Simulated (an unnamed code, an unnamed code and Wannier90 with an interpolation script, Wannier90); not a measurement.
# G0W0 band structure of AlAs (F-43m), part 2 of 2

Aim: the G0W0 bands of AlAs (F-43m) along the symmetry lines, with the gap off the mesh.

unnamed code; LDA, Wannier functions and G0W0, plane waves, PAW. Known limits of the many-body steps: not at the basis limit; no spin-orbit coupling.

So far. Step 4 (Wannier functions by Wannier90 (Al:3s Al:3p As:4p) on …): Near the gap the model misses directly solved bands by 3.0 meV r.m.s. and by 20 meV at most in the window tested. This tests the starting bands, not the corrections carried with them. Step 5 (G0W0 at every point of the mesh: 8×8×8 mesh, 208 empty …): The gap on the mesh goes from 1.35 eV to 2.08 eV, a correction of +0.72 eV.

### 6. Interpolating the corrections (continued)

The density of states has structure finer than the step of the table below, so its rows give means over 0.5 eV, whole bins alone (the curve runs from -7 to 4.9 eV). Peaks (eV: height): G0W0 -5.10: 2.56, -2.00: 1.79, 3.90: 1.72; LDA -5.10: 2.57, -2.00: 1.82, 3.00: 1.77, 4.60: 1.90.

Wannier model on a dense mesh, Gaussian width 0.15 eV. Limits: finite bands, cutoff and mesh; no spin-orbit coupling. Density of states against energy, zero at the valence-band top of each set; means over each step; values in states/eV/cell:

```csv
energy (eV),G0W0,LDA
-6.5,0,0
-6.0,0.00179,0.00239
-5.5,0.551,0.623
-5.0,1.83,1.81
-4.5,0.627,0.606
-4.0,0.353,0.343
-3.5,0.737,0.627
-3.0,1.11,1.12
-2.5,1.31,1.25
-2.0,1.65,1.65
-1.5,1.57,1.61
-1.0,1.38,1.44
-0.5,0.707,0.751
0.0,0.161,0.163
0.5,4.4e-4,3.4e-4
1.0,0,0.00141
1.5,1.0e-5,0.0937
2.0,0.0258,0.382
2.5,0.200,0.947
3.0,0.513,1.58
3.5,1.11,1.28
4.0,1.54,0.868
4.5,1.17,1.58
```

Corrections by starting level (eV, on the run's own energy scale, so only their differences matter):

```csv
start,correction
-5.58,−0.50
-4.99,−0.49
-3.19,−0.58
-2.48,−0.48
-1.61,−0.57
-1.06,−0.53
-0.16,−0.52
0.00,−0.51
1.35,+0.21
2.15,+0.26
3.14,+0.27
3.64,+0.34
4.55,+0.37
5.01,+0.35
5.67,+0.36
6.41,+0.34
7.72,+0.26
10.19,+0.27
```

### 7. LDA+SOC bands, for comparison

The many-body steps leave out spin-orbit coupling, so its effect is taken from a two-component run, with twice the bands.

This step: DFT, LDA with spin-orbit coupling, plane waves, PAW.

input.yaml

```yaml
crystal:
  lattice:
    - [0.0, 2.8304, 2.8304]
    - [2.8304, 0.0, 2.8304]
    - [2.8304, 2.8304, 0.0]
  atoms:
    - { symbol: Al, position: [0.0, 0.0, 0.0] }
    - { symbol: As, position: [0.75, 0.75, 0.75] }
kpoints:
  mp_grid: { grid: [8, 8, 8] }
  band_path:
    path:
      - [[0.0, 0.0, 0.0], [-0.5, -0.5, 0.0], [-0.375, -0.375, 0.25]]
      - [[-0.375, 0.0, 0.375], [0.0, 0.0, 0.0], [0.0, 0.0, 0.5], [-0.5, -0.25, 0.25], [-0.5, -0.5, 0.0]]
    npoints: 10
hamiltonian:
  xc: lda
scf:
  occupations: { method: fermi_dirac, width: 0.02 }
  n_extra_bands: 8
magnetization:
  noncollinear: true
  spin_orbit: true
output:
  eigenvalues: true
```

The run is started by

```console
$ dft run input.yaml --threads 12 --pin off --max-ram 22118MiB --backend cpu --events-out ev --progress --plain --runs-dir out
```

It took 2 s on 12 threads of Arm Neoverse V2, shared host; peak memory 0.59 GiB.

Numbers from this step:

```
filled bands         : 18
gap                  : 1.250 eV
valence top at       : Γ
conduction bottom at : X
least direct gap     : 1.749 eV
```

The gap stands −0.10 eV against LDA.

The electronic bands at the labelled points (eV, zero at the top of the highest nominally filled band):

```csv
point,band 15,band 16,band 17,band 18,band 19,band 20,band 21,band 22
Γ,0.00,0.00,0.00,0.00,1.75,1.75,4.14,4.14
halfway,-1.51,-1.51,-1.37,-1.37,2.41,2.41,3.58,3.58
X,-2.33,-2.33,-2.20,-2.20,1.25,1.25,2.11,2.11
halfway,-2.85,-2.80,-2.17,-2.17,1.60,1.61,2.83,2.87
U,-3.57,-3.48,-1.90,-1.89,2.05,2.06,4.77,4.82
jump to K,-3.57,-3.48,-1.90,-1.89,2.05,2.06,4.77,4.82
halfway,-2.15,-2.07,-0.56,-0.55,3.50,3.53,4.75,4.79
Γ,0.00,0.00,0.00,0.00,1.75,1.75,4.14,4.14
halfway,-0.67,-0.67,-0.49,-0.48,2.39,2.39,4.77,4.77
L,-1.01,-1.01,-0.83,-0.83,1.92,1.92,4.54,4.54
halfway,-2.84,-2.77,-1.66,-1.62,3.46,3.52,4.07,4.07
W,-3.36,-3.23,-2.93,-2.92,4.15,4.15,5.41,5.51
halfway,-2.86,-2.77,-2.63,-2.62,2.32,2.32,3.20,3.25
X,-2.33,-2.33,-2.20,-2.20,1.25,1.25,2.11,2.11
```

### 8. HSE06 bands, for comparison

This step: DFT, HSE06, plane waves, PAW.

Edit input.yaml of step 7 so:

```diff
@@ -9,3 +9,3 @@
 kpoints:
-  mp_grid: { grid: [8, 8, 8] }
+  mp_grid: { grid: [4, 4, 4] }
   band_path:
@@ -16,10 +16,11 @@
 hamiltonian:
-  xc: lda
+  xc: hse06
 scf:
-  occupations: { method: fermi_dirac, width: 0.02 }
-  n_extra_bands: 8
-magnetization:
-  noncollinear: true
-  spin_orbit: true
+  occupations: { method: fixed }
+  n_extra_bands: 4
 output:
   eigenvalues: true
+  write_density: true
+  write_potential: true
+  elf: true
+  volumetric_format: npy
```

Wall time 25 s (12 threads); peak memory 0.68 GiB; 3.4 min of CPU time.

This step gave:

```yaml
filled_bands: 9
gap: 2.089 eV
valence_top_at: Γ
conduction_bottom_at: X
least_direct_gap: 2.989 eV
```

The gap stands +0.74 eV against LDA.

### 9. What came out

| Item | Value |
| --- | --- |
| LDA gap | 1.35 eV |
| G0W0 gap over the zone | 2.08 eV, indirect |
| least direct G0W0 gap, in the model | 2.94 eV |
| with the spin-orbit change | 1.97 eV |
| GW settings | 8×8×8 mesh, 208 empty bands, screening to 160 eV |
| known limits | not at the basis limit; no spin-orbit coupling |

What this shows: The Wannier model follows the LDA bands to 3 meV r.m.s. near the gap. The G0W0 gap over the zone is 2.08 eV, indirect, from Γ to X; on the mesh alone it is 2.08 eV, nearly the same. The valence width in the model goes from 5.58 eV to 5.57 eV. At the band edge the lightest electron mass is 0.23 m_e at the start and 0.23 m_e in G0W0; the G0W0 masses rest on corrections from the 8×8×8 mesh alone and are rough. LDA+SOC gives a gap of 1.25 eV on the same path, a spin-orbit change of −0.10 eV that would bring the G0W0 gap to 1.97 eV. HSE06 gives a gap of 2.09 eV on the same path. Against experiment, by G0W0@LDA with the spin-orbit change: the direct gap of 2.84 eV lies −0.18 eV from the measured 3.018 eV (direct, 300 K, quoted 2023). An exciton line or allowed optical edge lies below the quasiparticle gap by the binding energy; a forbidden edge can push the onset above it. The calculation has static nuclei and no excitons; a measured gap holds zero-point and thermal motion, which mostly lowers it. Bands and cutoff are finite, so the gap is not at the basis limit. The miss can reach some tenths of an eV and take either sign; the mesh is an error of its own. Above the frozen window of the model the interpolated levels need not meet the computed ones, even at points of the mesh.

[Paths, hosts, dates, memory and timing lines, banners, echoed tables and standing remarks are left out of the program output.]

[Logs are printed without paths, hosts, clocks, repeated set-up lines and the standing remarks that a program may print on its own settings, such as how far it seeks lower states.]

[Runs of the session that timed out or met a known fault of the program may be left out.]

[Hosts, paths, dates, database ids (printed as entryN), source tags and the programs' standing remarks are cut or masked in the printed files.]
